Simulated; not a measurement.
# Functionals, potentials and the resistivity of TiSe2 (P-3m1), part 4 of 4

Each step names its level of theory.

So far, coupling constant λ: step 4 (resistivity: LDA at its own relaxed cell) 0.383; step 6 (resistivity: PBEsol at its own relaxed cell) 0.395; step 7 (coupling and resistivity: the database cell, unrelaxed, PBE) 0.364. Also resistivity at 300 K (μΩ cm): step 4 60.5; step 6 78.3; step 7 115.

## Step 8: Relaxing tightly for phonons (PBE, PseudoDojo norm-conserving pseudopotentials)

The cell is relaxed at this level, with tight thresholds.

Total energies from different potential files don't compare. The cutoff isn't typed and follows the default for these files.

This step: DFT PBE, scalar-relativistic, plane waves, PseudoDojo norm-conserving pseudopotentials.

The input, input.yaml:

```yaml
crystal:
  lattice:
    - [3.5427033391, 0.0, 0.0]
    - [-1.7713516695, 3.0680710897, 0.0]
    - [0.0, 0.0, 6.7262013188]
  atoms:
    - { symbol: Ti, position: [0.0, 0.0, 0.0] }
    - { symbol: Se, position: [0.3333333333, 0.6666666667, 0.2299058355] }
    - { symbol: Se, position: [0.6666666667, 0.3333333333, 0.7700941645] }
kpoints:
  mp_grid: { grid: [9, 9, 4] }
hamiltonian:
  xc: pbe
  pseudopotentials: { kind: nc, accuracy: standard }
scf:
  occupations: { method: methfessel_paxton, width: 0.2 }
output:
  forces: true
  stress: true
  eigenvalues: true
relax:
  adjacent_minimum: "off"
  f_tol: 0.001
  max_steps: 60
  cell: { stress_tol: 0.01 }
```

Launch:

```console
dft run input.yaml --threads 8 --pin off --max-ram 16384MiB --backend cpu --events-out ev --progress --plain --runs-dir out
```

Numbers of over 12 decimals in the logs are rounded to 6 here.

The program printed:

```text
[the first part of the log is left out]
  E_nonlocal   = -2870.374658
  E_hartree    = 2737.522623
  E_xc         = -1554.871076
  E_vxc        = -1190.078863  (∫ρ·V_xc dr)
  E_ewald      = -4134.622960
  E_smearing   = 0.000703  (= −TS)
  E_closure    = 0.000000  (closes the sum)
  Σ components = -8216.518682   (vs F -8216.518682, Δ=0.00e0)
--- Forces (eV/Å), atoms counted from 1 ---
  atom   1  Ti     0.00000000     0.00000000     0.00000000
  atom   2  Se    -0.00000000     0.00000000    -0.00049267
  atom   3  Se     0.00000000    -0.00000000     0.00049267
  max |Σ_I F_I| component: 9.25e-18 eV/Å
--- Stress (GPa, compression-positive) ---
        0.000468      -0.000000      -0.000000
       -0.000000       0.000468       0.000000
       -0.000000       0.000000       0.001060
  P = ⅓ Tr σ = 0.0007 GPa (0.007 kbar)
--- Band table (eV; the first three rows and the last of 43) ---
[...]
--- Relaxed structure (3 steps of the walk, 2 accepted, 1 SCFs on fresh bases) ---
[...]
cell:  # Å, volume = 73.1896 Å³
    - [3.544463, -2.888178083137149e-11, 0]
    - [-1.772231, 3.069595, 0]
    - [0, 0, 6.726944]
  atoms:
    - { symbol: Ti, position: [0, 0, 0] }
    - { symbol: Se, position: [0.333333, 0.666667, 0.229711] }
    - { symbol: Se, position: [0.666667, 0.333333, 0.770289] }
```

The job ended after 11 s (8 threads of Arm Neoverse V1, shared host; peak memory 0.85 GiB).

Little changed from the start: no atom moved by 0.005 Å and no cell edge by 0.1 %.

Numbers from this step:

| Property | Result |
| --- | --- |
| pressure | 6.66e-4 GPa |
| volume per atom | 24.40 Å³ |

The largest force is now 4.9e-4 eV/Å and the largest stress component 0.0011 GPa, small enough for phonons.

## Step 9: Resistivity: PseudoDojo files

Another set of potentials is tried, at its own relaxed cell, which can differ from that of the runs before.

The input, input.yaml:

```yaml
crystal:
  lattice:
    - [3.544462566, 0.0, 0.0]
    - [-1.772231283, 3.0695946249, 0.0]
    - [0.0, 0.0, 6.7269443985]
  atoms:
    - { symbol: Ti, position: [0.0, 0.0, 0.0] }
    - { symbol: Se, position: [0.3333333333, 0.6666666667, 0.2297113558] }
    - { symbol: Se, position: [0.6666666667, 0.3333333333, 0.7702886442] }
kpoints:
  mp_grid: { grid: [9, 9, 3] }
hamiltonian:
  xc: pbe
  pseudopotentials: { kind: nc, accuracy: standard }
scf:
  occupations: { method: methfessel_paxton, width: 0.2 }
output:
  eigenvalues: true
phonons:
  method: dfpt
  qmesh: [3, 3, 1]
  temperatures: { t_max: 1000, t_step: 50 }
  qpath:
    path:
      - [[0.0, 0.0, 0.0], [0.5, 0.0, 0.0], [0.33333333, 0.33333333, 0.0], [0.0, 0.0, 0.0], [0.0, 0.0, 0.5], [0.5, 0.0, 0.5], [0.33333333, 0.33333333, 0.5], [0.0, 0.0, 0.5]]
      - [[0.5, 0.0, 0.5], [0.5, 0.0, 0.0]]
      - [[0.33333333, 0.33333333, 0.5], [0.33333333, 0.33333333, 0.0]]
    npoints: 10
  electrical_resistivity:
    mesh: [12, 12, 8]
    temperatures: [20.0, 50.0, 80.0, 100.0, 150.0, 200.0, 273.0, 300.0, 400.0, 500.0, 600.0, 800.0]
  superconductivity: { mesh: [12, 12, 8], eliashberg_equations: false }
```

The program printed:

```text
[the first part of the log is left out]
--- Per-component energies (eV) ---
  E_band       = -979.554175
  E_kinetic    = 4899.304362
  E_local      = -7293.509683  (includes V_loc(G=0)·N_el)
  E_nonlocal   = -2870.366254
  E_hartree    = 2737.549777
  E_xc         = -1554.873628
  E_vxc        = -1190.082163  (∫ρ·V_xc dr)
  E_ewald      = -4134.622960
  E_smearing   = 0.000758  (= −TS)
  E_closure    = -0.000000  (closes the sum)
  Σ components = -8216.517628   (vs F -8216.517628, Δ=0.00e0)
--- Band table (eV; the first three rows and the last of 31) ---
  k-point 0: bands = ["-49.3483", "-38.9585", "-38.9585", "-38.9583", "-38.9583", "-38.9314", "-38.9314", "-38.9311", "-38.9311", "-38.9172", "-38.9169", "-25.5796", "-25.5605", "-25.5605", "-5.3553", "-4.3044", "3.5087", "6.1166", "6.1166", "7.7349", "8.7694", "8.7694", "8.7896", "8.7896", "8.9688", "11.7446", "11.7446"]
  k-point 1: bands = ["-49.3483", "-38.9585", "-38.9585", "-38.9583", "-38.9583", "-38.9314", "-38.9314", "-38.9311", "-38.9311", "-38.9171", "-38.9169", "-25.5796", "-25.5605", "-25.5605", "-5.2822", "-4.4164", "3.9805", "6.1251", "6.1251", "6.6274", "8.7504", "8.7504", "8.7677", "8.7677", "9.3104", "11.8086", "11.8086"]
  k-point 2: bands = ["-49.3475", "-38.9585", "-38.9583", "-38.9583", "-38.9581", "-38.9315", "-38.9315", "-38.9310", "-38.9310", "-38.9171", "-38.9168", "-25.5774", "-25.5705", "-25.5628", "-5.2279", "-4.2507", "3.6753", "5.7382", "6.1505", "7.5461", "7.8961", "8.0832", "8.8343", "9.3588", "9.3941", "11.2685", "11.6429"]
  k-point 30: bands = ["-49.3408", "-38.9577", "-38.9573", "-38.9573", "-38.9570", "-38.9317", "-38.9317", "-38.9314", "-38.9312", "-38.9161", "-38.9161", "-25.6190", "-25.6190", "-25.5582", "-3.7728", "-3.7728", "4.3698", "4.3698", "4.4166", "5.6127", "6.1118", "6.1118", "9.4208", "9.6927", "9.6927", "11.3125", "11.3125"]
--- Phonons (Γ-DFPT): 4 representative perturbations + reference (Σ response iterations 16) ---
  ASR residual: 2.566e-4 → 0.000e0 eV/Å²; symmetrization residual: 8.842e-7 eV/Å²
  ASR residual per site (eV/Å²): 2.57e-4 5.35e-5 5.35e-5
  Γ frequencies (cm⁻¹): 0.00 0.00 0.00 133.13 133.13 142.85 142.85 189.43 284.97
--- Phonons (arbitrary-q DFPT): 3 irreducible q on the 3×3×1 mesh ---
  q = [0.0000, 0.0000, 0.0000] (star 1, of the zone-centre solve; hermiticity 1.61e-7, symmetrization 2.31e-14): -0.00 0.00 0.00 133.13 133.13 142.85 142.85 189.43 284.97
  q = [0.0000, 0.3333, 0.0000] (star 6, 6 solved perturbations on 135 of 243 k-point pairs; hermiticity 9.99e-8, symmetrization 1.18e-8): 66.43 73.22 97.86 126.69 140.11 162.33 179.90 215.60 288.80
  q = [0.3333, 0.3333, 0.0000] (star 2, 4 solved perturbations in 348 linear systems a pass and spin channel, the states on 126 of 243 k-point pairs; hermiticity 3.31e-5, symmetrization 1.65e-5): 83.54 135.59 135.59 148.25 148.25 180.27 189.20 257.39 257.39
  sum rule: each row above includes the acoustic sum rule's correction from the zone centre's row sums; it moved no ω² by more than (1.21 cm⁻¹)²
  mesh force constants: q→R imaginary residual 0.00e0; ASR residual 2.566e-4 → 0.000e0 eV/Å²; symmetrization residual 9.770e-15 eV/Å²
  interpolated dispersion: 93 rows × 9 modes
  density of states and harmonic sums: on the 21×21×9 q-mesh, interpolated from the force constants of a 3×3×1 supercell (no non-analytic term)
  largest difference from the sums on the solved wave vectors: F 9.19e-2 eV, S 1.20e-4 and C_V 2.81e-5 eV/K
  zero-point energy: 0.084749 eV/cell   skipped modes (ω ≤ 0): 15, of them read as no rigid motion or as one in doubt: 12 (6.047e-3 modes/cell left out, lowest 0.00 cm⁻¹)   left out of the sums: 7.56e-4 of the cell's modes: C_V's classical limit lies that fraction below 3 k_B per atom; for a crystal, a wire or a layer, F and S can be off by more, and a phonons.interpolated_qmesh denser along its periods is the remedy for the sampling
Error: electrical resistivity: the lowest mode at the wavevector [0.0000, 0.0000, -0.5000] has zero frequency, as a layer's or a chain's that nothing holds: the electrons' scattering needs a crystal or sheet that is bound throughout
The harmonic force constants that this run solved are whole in <dir>
```

The job ended after 7.7 min (8 threads; peak memory 3 GiB).

The run ended with an error.

The program's message: “electrical resistivity: the lowest mode at the wavevector [0.0000, 0.0000, -0.5000] has zero frequency, as a layer's or a chain's that nothing holds: the electrons' scattering needs a crystal or sheet …”

On so coarse a q mesh the interpolation leaves a mode at zero frequency, and the run stops; a finer q mesh removes it.

## Step 10: Coupling and resistivity: finite displacements

Finite displacements in a supercell are the other road to force constants and couplings; here with the base functional.

This step: DFT PBE, scalar-relativistic, plane waves, PAW.

input.yaml: that of step 9 with these lines changed.

```diff
@@ -2,9 +2,9 @@
   lattice:
-    - [3.544462566, 0.0, 0.0]
-    - [-1.772231283, 3.0695946249, 0.0]
-    - [0.0, 0.0, 6.7269443985]
+    - [3.5431818885, 0.0, 0.0]
+    - [-1.7715909442, 3.0684855257, 0.0]
+    - [0.0, 0.0, 6.7482874235]
   atoms:
     - { symbol: Ti, position: [0.0, 0.0, 0.0] }
-    - { symbol: Se, position: [0.3333333333, 0.6666666667, 0.2297113558] }
-    - { symbol: Se, position: [0.6666666667, 0.3333333333, 0.7702886442] }
+    - { symbol: Se, position: [0.3333333333, 0.6666666667, 0.2290920918] }
+    - { symbol: Se, position: [0.6666666667, 0.3333333333, 0.7709079082] }
 kpoints:
@@ -13,3 +13,2 @@
   xc: pbe
-  pseudopotentials: { kind: nc, accuracy: standard }
 scf:
@@ -19,4 +18,4 @@
 phonons:
-  method: dfpt
-  qmesh: [3, 3, 1]
+  method: fd
+  supercell: [3, 3, 1]
   temperatures: { t_max: 1000, t_step: 50 }
```

The program printed:

```text
[the first part of the log is left out]
  atom  12  Se     0.00000000     0.00000000     0.00129165
  atom  13  Ti     0.00000000    -0.00000000     0.00000000
  atom  14  Se    -0.00000000    -0.00000000    -0.00129165
  atom  15  Se     0.00000000     0.00000000     0.00129165
  atom  16  Ti     0.00000000    -0.00000000     0.00000000
  atom  17  Se    -0.00000000    -0.00000000    -0.00129165
  atom  18  Se     0.00000000     0.00000000     0.00129165
  atom  19  Ti     0.00000000    -0.00000000    -0.00000000
[...]
atom  24  Se     0.00000000     0.00000000     0.00129165
  atom  25  Ti     0.00000000    -0.00000000    -0.00000000
  atom  26  Se    -0.00000000    -0.00000000    -0.00129165
  atom  27  Se     0.00000000     0.00000000     0.00129165
  max |Σ_I F_I| component: 8.61e-18 eV/Å
--- Band table (eV; the first three rows and the last of 7) ---
  k-point 0: bands = ["-49.7344", "-49.7294", "-49.7294", "-49.7294", "-49.7294", "-49.7294", "-49.7294", "-49.7268", "-49.7268", "-39.2937", "-39.2937", "-39.2936", "-39.2936", "-39.2936", "-39.2936", "-39.2936", "-39.2936", "-39.2934", "-39.2934", "-39.2932", "-39.2932", "-39.2932", "-39.2932", "-39.2932", "-39.2932", "-39.2929", "-39.2929", "-39.2925", "-39.2925", "-39.2925", "-39.2925", "-39.2924", "-39.2924", "- [...]
  k-point 1: bands = ["-49.7344", "-49.7294", "-49.7294", "-49.7294", "-49.7294", "-49.7294", "-49.7294", "-49.7268", "-49.7268", "-39.2937", "-39.2937", "-39.2936", "-39.2936", "-39.2936", "-39.2936", "-39.2936", "-39.2936", "-39.2934", "-39.2934", "-39.2932", "-39.2932", "-39.2932", "-39.2932", "-39.2932", "-39.2932", "-39.2929", "-39.2929", "-39.2925", "-39.2925", "-39.2925", "-39.2925", "-39.2924", "-39.2924", "- [...]
  k-point 2: bands = ["-49.7336", "-49.7316", "-49.7301", "-49.7301", "-49.7282", "-49.7282", "-49.7279", "-49.7272", "-49.7272", "-39.2937", "-39.2936", "-39.2935", "-39.2935", "-39.2935", "-39.2935", "-39.2935", "-39.2935", "-39.2935", "-39.2935", "-39.2933", "-39.2932", "-39.2932", "-39.2932", "-39.2932", "-39.2931", "-39.2930", "-39.2930", "-39.2930", "-39.2928", "-39.2927", "-39.2927", "-39.2927", "-39.2927", "- [...]
  k-point 6: bands = ["-49.7323", "-49.7323", "-49.7323", "-49.7284", "-49.7284", "-49.7284", "-49.7275", "-49.7275", "-49.7275", "-39.2935", "-39.2935", "-39.2935", "-39.2935", "-39.2935", "-39.2935", "-39.2935", "-39.2935", "-39.2935", "-39.2933", "-39.2933", "-39.2933", "-39.2932", "-39.2932", "-39.2932", "-39.2930", "-39.2930", "-39.2930", "-39.2930", "-39.2930", "-39.2930", "-39.2929", "-39.2929", "-39.2929", "- [...]
--- Phonons: 3 displaced members + reference (amplitude 0.0025 Å, Σ member SCF iterations 23) ---
  symmetry images taken by strict's conditions (phonons.symmetry_images: auto; settled by the scattering of the electrons by the phonons, which is asked for)
  ASR residual: 3.009e-4 → 0.000e0 eV/Å²; symmetrization residual: 4.621e-5 eV/Å²
  largest component of a force at the reference: 1.3e-3 eV/Å
  ASR residual per site (eV/Å²): 3.01e-4 7.60e-5 7.60e-5
  Γ frequencies (cm⁻¹): 0.00 0.00 0.00 132.88 132.88 141.50 141.50 189.33 285.55
  density of states and harmonic sums: on the 21×21×9 q-mesh, interpolated from the force constants of a 3×3×1 supercell (no non-analytic term)
  largest difference from the sums on the solved wave vectors: F 9.12e-2 eV, S 1.19e-4 and C_V 2.81e-5 eV/K
  zero-point energy: 0.084626 eV/cell   skipped modes (ω ≤ 0): 15, of them read as no rigid motion or as one in doubt: 12 (6.047e-3 modes/cell left out, lowest 0.00 cm⁻¹)   left out of the sums: 7.56e-4 of the cell's modes: C_V's classical limit lies that fraction below 3 k_B per atom; for a crystal, a wire or a layer, F and S can be off by more, and a phonons.interpolated_qmesh denser along its periods is the remedy for the sampling
Error: electrical resistivity: the lowest mode at the wavevector [0.0000, 0.0000, 0.2500] has zero frequency, as a layer's or a chain's that nothing holds: the electrons' scattering needs a crystal or sheet that is bound throughout
The harmonic force constants that this run solved are whole in <dir>
```

Run time: 1.7 min. Hardware: 8 threads; peak memory 5.8 GiB.

The run ended with an error.

The program's message: “electrical resistivity: the lowest mode at the wavevector [0.0000, 0.0000, 0.2500] has zero frequency, as a layer's or a chain's that nothing holds: the electrons' scattering needs a crystal or sheet …”

On so coarse a q mesh the interpolation leaves a mode at zero frequency, and the run stops; a finer q mesh removes it.

## Step 11: The variants together

Series, by row:

```tsv
run	change	level of theory	method	q mesh or supercell	k mesh	scattering mesh	smearing	volume (Å³/atom)	N(E_F) (states/eV/spin)	lambda	omega_log (meV)	rho 300 K (μΩ cm)	core-minutes	wall (s)
lda	LDA at its own relaxed cell	LDA, scalar-relativistic, PAW	dfpt	3x3x1	9x9x4	12x12x8	methfessel_paxton 0.2	19.77	0.5079	0.3831	18.34	60.46	9.3	77
pbesol	PBEsol at its own relaxed cell	PBEsol, scalar-relativistic, PAW	dfpt	3x3x1	9x9x4	12x12x8	methfessel_paxton 0.2	20.64	0.4709	0.3949	17.19	78.3	9.7	81
start	the database cell, unrelaxed	PBE, scalar-relativistic, PAW	dfpt	3x3x1	9x9x4	12x12x8	methfessel_paxton 0.2	21.67	0.4082	0.3641	15.86	115.1	10	85
```

## Step 12: Results

| Item | Value |
| --- | --- |
| run | LDA, q 3×3×1, k 9×9×4, scattering 12×12×8 (LDA at its own relaxed cell) |
| coupling constant λ | 0.383 |
| log mean phonon energy ħω_log | 18.3 meV |
| states at the Fermi level | 0.508 states/eV/spin/cell |
| resistivity at 300 K | 60.0, 60.0, 61.4 μΩ cm (xx, yy, zz) |
| Drude plasma energy | 3.04, 3.04, 2.50 eV (xx, yy, zz) |
| resistivity times mean free path | 27.7, 27.7, 36.8 × 10⁻¹⁶ Ω m² (xx, yy, zz) |
| change between its two finest scattering meshes | λ 25 %, resistivity at 300 K 54 % |
| time of that run | 77 s |

Over the 3 runs that ended, ρ(300 K) of TiSe2 (P-3m1) spans 60.5 to 115 μΩ cm and λ 0.364 to 0.395; the run with the database cell, unrelaxed lies farthest from the median resistivity of 78.3 (+47 %). The coupling is moderate (λ = 0.38 in the run with LDA at its own relaxed cell), so phonons raise the electrons' mass at the Fermi surface by about 38 %, if this value holds on finer meshes. This may be a metal at this level alone: the functional, the spin order or a missing U can close a gap that the real material has. By the run's own test λ moves by 25 % between the two scattering meshes. Values of ρ(T) under 50 K rest on the softest modes, mostly interpolated ones, and are the least sure of the table. The high-temperature form ρ = 2π k_B T λ_tr/(ħ ε₀ ω_p²) gives 70.0 μΩ cm along x at 300 K, against 60.0 from the Boltzmann equation. Ziman's lowest order at 300 K, 65.4, lies between: the step down to it comes mostly from the finite phonon energies, and the full solution lies lower still, since it lets the current shift to the states that scatter least. By their share in the modes' patterns, Se atoms take 64 % of λ. The three lowest branches give 48 % of λ. By the run's own test, which takes the component that moves most, the resistivity at 300 K moves by 54 % between its two finest scattering meshes, so it is not converged. In the run quoted no mode is imaginary at the wavevectors of the 3×3×1 mesh; wavevectors off that mesh are interpolated. The q mesh has a single point along one axis, so the branches along it come from the interpolation and are rough. Only scattering by harmonic phonons counts; impurities, grain boundaries and thermal expansion are left out. The phonon runs are not spin-polarised.

[Logs are printed without paths, hosts, clocks, repeated set-up lines and the standing remarks that a program may print on its own settings, such as how far it seeks lower states.]

[Hosts, paths, dates, database ids (printed as entryN), source tags and the programs' standing remarks are cut or masked in the printed files.]
